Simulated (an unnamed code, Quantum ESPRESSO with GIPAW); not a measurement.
# 11B and 1H NMR of NaBH4, calculated, part 2 of 2

The task is to compute NMR shifts of NaBH4 site by site and to simulate its spectra.

Quantum ESPRESSO with GIPAW; PBEsol.

So far. Step 3 (GIPAW: job nmr): Na(2) and B(2) sit on cubic site symmetry, where the tensor must be isotropic. An axis of order three or more runs through Na(1), B(1) and H(2), so two principal values coincide and the skew is ±1. In this run the largest span is that of Na(1) (site symmetry -42m), with principal values 558.5, 558.5 and 562.1 ppm.

### 4. Field gradients

Level of this step: DFT, PBEsol, plane-wave PAW, default files, scalar-relativistic, field gradients (unnamed code).

11B, 2H and 23Na have a quadrupole moment, which couples to the field gradient and broadens the lines. The gradient is a property of the ground-state density and needs no response; it is taken from a second code that counts the whole PAW charge. C_Q = eQV_zz/h, with Q = 0.04059 barn for 11B, 0.00285783 barn for 2H, 0.104 barn for 23Na.

This step: DFT, PBEsol, plane-wave PAW, default files (PAW set soft_2), scalar-relativistic, field gradients (unnamed code), on the same atoms.

The input, input.yaml:

```yaml
crystal:
  lattice:
    - [6.071878, 0.0, 0.0]
    - [0.0, 6.071878, 0.0]
    - [0.0, 0.0, 6.071878]
  atoms:
    - { symbol: Na, position: [0.5, 0.0, 0.5] }
    - { symbol: Na, position: [0.5, 0.5, 0.0] }
    - { symbol: Na, position: [0.0, 0.5, 0.5] }
    - { symbol: Na, position: [0.0, 0.0, 0.0] }
    - { symbol: B, position: [0.0, 0.0, 0.5] }
    - { symbol: B, position: [0.5, 0.0, 0.0] }
    - { symbol: B, position: [0.0, 0.5, 0.0] }
    - { symbol: B, position: [0.5, 0.5, 0.5] }
    - { symbol: H, position: [0.8830017958, 0.3830108411, 0.8830017958] }
    - { symbol: H, position: [0.8830017958, 0.8830017958, 0.3830108411] }
    - { symbol: H, position: [0.3830108411, 0.8830017958, 0.8830017958] }
    - { symbol: H, position: [0.8830017958, 0.6169891589, 0.1169982042] }
    - { symbol: H, position: [0.8830017958, 0.1169982042, 0.6169891589] }
    - { symbol: H, position: [0.3830108411, 0.1169982042, 0.1169982042] }
    - { symbol: H, position: [0.1169982042, 0.3830108411, 0.1169982042] }
    - { symbol: H, position: [0.1169982042, 0.8830017958, 0.6169891589] }
    - { symbol: H, position: [0.6169891589, 0.8830017958, 0.1169982042] }
    - { symbol: H, position: [0.1169982042, 0.6169891589, 0.8830017958] }
    - { symbol: H, position: [0.1169982042, 0.1169982042, 0.3830108411] }
    - { symbol: H, position: [0.6169891589, 0.1169982042, 0.8830017958] }
    - { symbol: H, position: [0.6173168789, 0.6173168789, 0.6173168789] }
    - { symbol: H, position: [0.6173168789, 0.3826831211, 0.3826831211] }
    - { symbol: H, position: [0.3826831211, 0.6173168789, 0.3826831211] }
    - { symbol: H, position: [0.3826831211, 0.3826831211, 0.6173168789] }
kpoints:
  mp_grid: { grid: [4, 4, 4] }
scf:
  occupations: { method: fixed }
hamiltonian:
  xc: pbesol
  pseudopotentials: { kind: paw, frozen_core: stored }
output:
  forces: false
  stress: false
  efg: { quadrupole_moments_barn: { Na: 0.104, B: 0.04059, H: 0.00285783 } }
```

Started as:

```bash
dft run input.yaml --threads 4 --pin off --max-ram 16384MiB --backend cpu --events-out ev --progress --plain --runs-dir out
```

The log of the run:

```text
[... set-up, SCF cycles and energies left out ...]
--- PAW observables at the nuclei: V_zz in 10²¹ V/m², potentials from the cell's mean, atoms counted from 1 ---
  atom   1  Na V_zz =    +0.032678   η = 0.0000   by run symmetry: allowed   C_q = +0.0822 MHz
  atom   2  Na V_zz =    +0.032678   η = 0.0000   by run symmetry: allowed   C_q = +0.0822 MHz
  atom   3  Na V_zz =    +0.032678   η = 0.0000   by run symmetry: allowed   C_q = +0.0822 MHz
  atom   4  Na V_zz =    -0.000000   η = 0.0000   by run symmetry: forbidden   C_q = -0.0000 MHz
  atom   5  B  V_zz =    -0.003331   η = 0.0000   by run symmetry: allowed   C_q = -0.0033 MHz
  atom   6  B  V_zz =    -0.003331   η = 0.0000   by run symmetry: allowed   C_q = -0.0033 MHz
  atom   7  B  V_zz =    -0.003331   η = 0.0000   by run symmetry: allowed   C_q = -0.0033 MHz
  atom   8  B  V_zz =    -0.000000   η = 0.0000   by run symmetry: forbidden   C_q = -0.0000 MHz
  atom   9  H  V_zz =    +1.724908   η = 0.0011   by run symmetry: allowed   C_q = +0.1192 MHz
  atom  10  H  V_zz =    +1.724908   η = 0.0011   by run symmetry: allowed   C_q = +0.1192 MHz
  atom  11  H  V_zz =    +1.724908   η = 0.0011   by run symmetry: allowed   C_q = +0.1192 MHz
  atom  12  H  V_zz =    +1.724908   η = 0.0011   by run symmetry: allowed   C_q = +0.1192 MHz
  atom  13  H  V_zz =    +1.724908   η = 0.0011   by run symmetry: allowed   C_q = +0.1192 MHz
  atom  14  H  V_zz =    +1.724908   η = 0.0011   by run symmetry: allowed   C_q = +0.1192 MHz
  atom  15  H  V_zz =    +1.724908   η = 0.0011   by run symmetry: allowed   C_q = +0.1192 MHz
  atom  16  H  V_zz =    +1.724908   η = 0.0011   by run symmetry: allowed   C_q = +0.1192 MHz
  atom  17  H  V_zz =    +1.724908   η = 0.0011   by run symmetry: allowed   C_q = +0.1192 MHz
  atom  18  H  V_zz =    +1.724908   η = 0.0011   by run symmetry: allowed   C_q = +0.1192 MHz
  atom  19  H  V_zz =    +1.724908   η = 0.0011   by run symmetry: allowed   C_q = +0.1192 MHz
  atom  20  H  V_zz =    +1.724908   η = 0.0011   by run symmetry: allowed   C_q = +0.1192 MHz
  atom  21  H  V_zz =    +1.716717   η = 0.0000   by run symmetry: allowed   C_q = +0.1186 MHz
  atom  22  H  V_zz =    +1.716717   η = 0.0000   by run symmetry: allowed   C_q = +0.1186 MHz
  atom  23  H  V_zz =    +1.716717   η = 0.0000   by run symmetry: allowed   C_q = +0.1186 MHz
  atom  24  H  V_zz =    +1.716717   η = 0.0000   by run symmetry: allowed   C_q = +0.1186 MHz
[the lines on potentials at the nuclei are left out]
```

Elapsed: 1.7 s, on 4 threads of Intel Xeon 6975P-C (Granite Rapids), shared host; peak memory 0.57 GiB.

Among nuclei of half-integer spin the second-order effect is largest for 23Na on Na(1) (spin 3/2, C_Q 0.08 MHz): at 9.4 T it moves the centre of gravity of the MAS line by -0.015 ppm from δ_iso, and by a quarter of that at twice the field, by δ_Q = −(3/40)(C_Q/ν0)²(1 + η²/3)[I(I+1) − 3/4]/[I²(2I−1)²] × 10⁶ ppm with ν0 = 105.9 MHz.

### 5. Sites, surroundings and shifts

A shielding is counted from the bare nucleus and a shift from a reference compound, with the opposite sign. A fitted line does better than one reference, as its slope takes up part of the functional's error. For ¹H and ⁷Li, with little paramagnetic shielding, slope and scatter come mostly from geometry, vibration and the shape term.

Reference lines, from the same functional and files: 11B: δ = (95.3 − σ) / 1.024, zero at BF3.Et2O, fitted to 5 measured values, from BN, Ca(BH4)2, CaSi2B2O8 and LiBH4, with a scatter of 1.9 ppm r.m.s., with σ taken with the shape term of a sphere (6.1 ppm here); 1H: δ = (29.71 − σ) / 1.204, zero at TMS, fitted to 11 measured values, from Ca(BH4)2, Ca(OH)2, CsH2PO4, LiBH4, LiH, MgH2, NaH, NaOH and NH4H2PO4, with a scatter of 0.61 ppm r.m.s., with σ taken with the shape term of a sphere (6.1 ppm here). Kinds of site that fitted badly were split off after the misses were seen, so the scatter is that of the points kept.

Covalently bonded atoms count as neighbours within 1.18 times the sum of their radii. Otherwise a cation's neighbours lie within 1.2 times its shortest bond (1.3 for large cations, each anion's radius taken off where they differ), and an anion's are the cations that count it.

```tsv
site	atom no.	atoms in cell	surroundings	bonds (Å)	δ_iso (ppm)	C_Q (MHz)	η_Q
Na(1)	1	3	NaH12	2.533	-	0.08	0.00
Na(2)	4	1	NaH12	2.533	-	0.00	0.00
B(1)	5	3	BH4	1.230	-46.7	0.00	0.00
B(2)	8	1	BH4	1.234	-49.1	0.00	0.00
H(1)	9	12	bound to B	1.230	-0.27	0.119	0.00
H(2)	21	4	bound to B	1.234	-0.65	0.119	0.00
```

The 2 Na sites spread over 5.0 ppm in shielding, from Na(1) (least shielded) to Na(2). The 2 B sites spread over 2.4 ppm in shielding, from B(1) (least shielded) to B(2). The 2 H sites spread over 0.45 ppm in shielding, from H(1) (least shielded) to H(2).

Simulated spectrum: 11B fast MAS, 9.4 T (128.4 MHz), central transition to second order, lines broadened by 0.5 ppm; rigid lattice, with dipolar and J couplings and satellite transitions left out.

δ (ppm), intensity and a bar:
```
   -44.59       0.00 
   -44.80       0.00 
   -45.00       0.00 
   -45.20       0.01 
   -45.39       0.01 
   -45.60       0.01 
   -45.80       0.02 
   -45.99       0.03 #
   -46.19       0.10 ###
   -46.40       0.40 ############
   -46.59       0.88 ###########################
   -46.70       1.00 ##############################
   -46.79       0.88 ###########################
   -46.99       0.37 ###########
   -47.20       0.09 ###
   -47.39       0.03 #
   -47.59       0.02 #
   -47.79       0.01 
   -47.98       0.01 
   -48.19       0.01 
   -48.39       0.02 
   -48.58       0.04 #
   -48.78       0.14 ####
   -48.99       0.31 #########
   -49.06       0.34 ##########
   -49.19       0.29 #########
   -49.38       0.12 ####
   -49.58       0.03 #
   -49.79       0.01 
   -49.98       0.01 
   -50.18       0.00 
   -50.38       0.00 
   -50.57       0.00 
   -50.78       0.00 
   -50.98       0.00 
   -51.17       0.00
```

Most prominent maxima (ppm: height): -46.70: 1.00, -49.06: 0.34.

Simulated spectrum: 1H MAS at 62.5 kHz, 7.05 T (300.2 MHz), lines broadened by 0.5 ppm; rigid lattice, with dipolar and J couplings left out. Its lines over 1.5 % of the strongest:

```tsv
δ (ppm)	area
-0.27	1.00
-0.65	0.33
```

At this broadening the 2 sites give 1 resolved isotropic line.

Simulated spectrum: 23Na fast MAS, 11.7 T (131.8 MHz), central transition to second order, lines broadened by 0.8 ppm; the axis counts ppm from the isotropic position of Na(2), as −Δσ; rigid lattice, with dipolar and J couplings and satellite transitions left out.

offset (ppm), intensity and a bar:
```
     8.44       0.00 
     8.07       0.00 
     7.70       0.00 
     7.33       0.01 
     7.00       0.01 
     6.63       0.01 
     6.26       0.02 #
     5.92       0.06 ##
     5.55       0.32 #########
     5.19       0.89 ###########################
     5.02       1.00 ##############################
     4.85       0.86 ##########################
     4.48       0.29 #########
     4.11       0.06 ##
     3.75       0.02 #
     3.41       0.01 
     3.04       0.01 
     2.67       0.01 
     2.33       0.01 
     1.97       0.01 
     1.60       0.01 
     1.26       0.01 
     0.89       0.02 #
     0.53       0.11 ###
     0.16       0.30 #########
    -0.01       0.33 ##########
    -0.18       0.29 #########
    -0.55       0.10 ###
    -0.92       0.02 #
    -1.25       0.01 
    -1.62       0.00 
    -1.99       0.00 
    -2.33       0.00 
    -2.70       0.00 
    -3.06       0.00 
    -3.40       0.00
```

Most prominent maxima (ppm: height): 5.02: 1.00, -0.01: 0.33.

### 6. Outcome

```json
{"11B shift": "-46.7, -49.1 ppm", "1H shift": "-0.27, -0.65 ppm", "2H size of C_Q": "0.119, 0.119 MHz", "23Na shielding without shape term": "559.7, 564.7 ppm", "23Na size of C_Q": "0.08, 0.00 MHz"}
```

11B has 2 sites, in the ratio 3:1: B(1) (BH4) at a shift of -46.7 and B(2) (BH4) at a shift of -49.1 ppm. 1H has 2 sites, in the ratio 3:1: H(1) (bound to B) at a shift of -0.27 and H(2) (bound to B) at a shift of -0.65 ppm. The closest two lie 0.38 ppm apart, less than the scatter of the reference line; errors within one crystal cancel in part, but their order is not certain. No sound run at another cutoff or mesh is at hand, so convergence rests on the f-sum rule and on experience with these files. Hydrogen's values are less sure: spans of ¹H carry errors of some ppm on PAW files, the bulk susceptibility matters on its narrow scale, and it is treated as a fixed classical nucleus at 0 K. Groups such as BH4 often reorient fast at room temperature, which averages anisotropies and couplings that this rigid-lattice calculation keeps whole. This build of gipaw.x prints that it is not audited and that its numbers are no references by themselves. It also reports spline_ps as false although the input sets it; why was not traced. The field gradients use PAW files made for PBE.

[Banner, clock, file and message-heading lines were taken out of the pw.x and gipaw.x logs.]

[Logs are printed without paths, hosts, clocks, repeated set-up lines and the standing remarks that a program may print on its own settings, such as how far it seeks lower states.]

[Hosts, paths, dates, database ids (printed as entryN), source tags and the programs' standing remarks are cut or masked in the printed files.]

[Where no reference line passes its bar on scatter, no shift is given, so a measured shift of this compound may stand uncompared.]

[This study's Quantum ESPRESSO runs used a patched development version (8.0dev).]
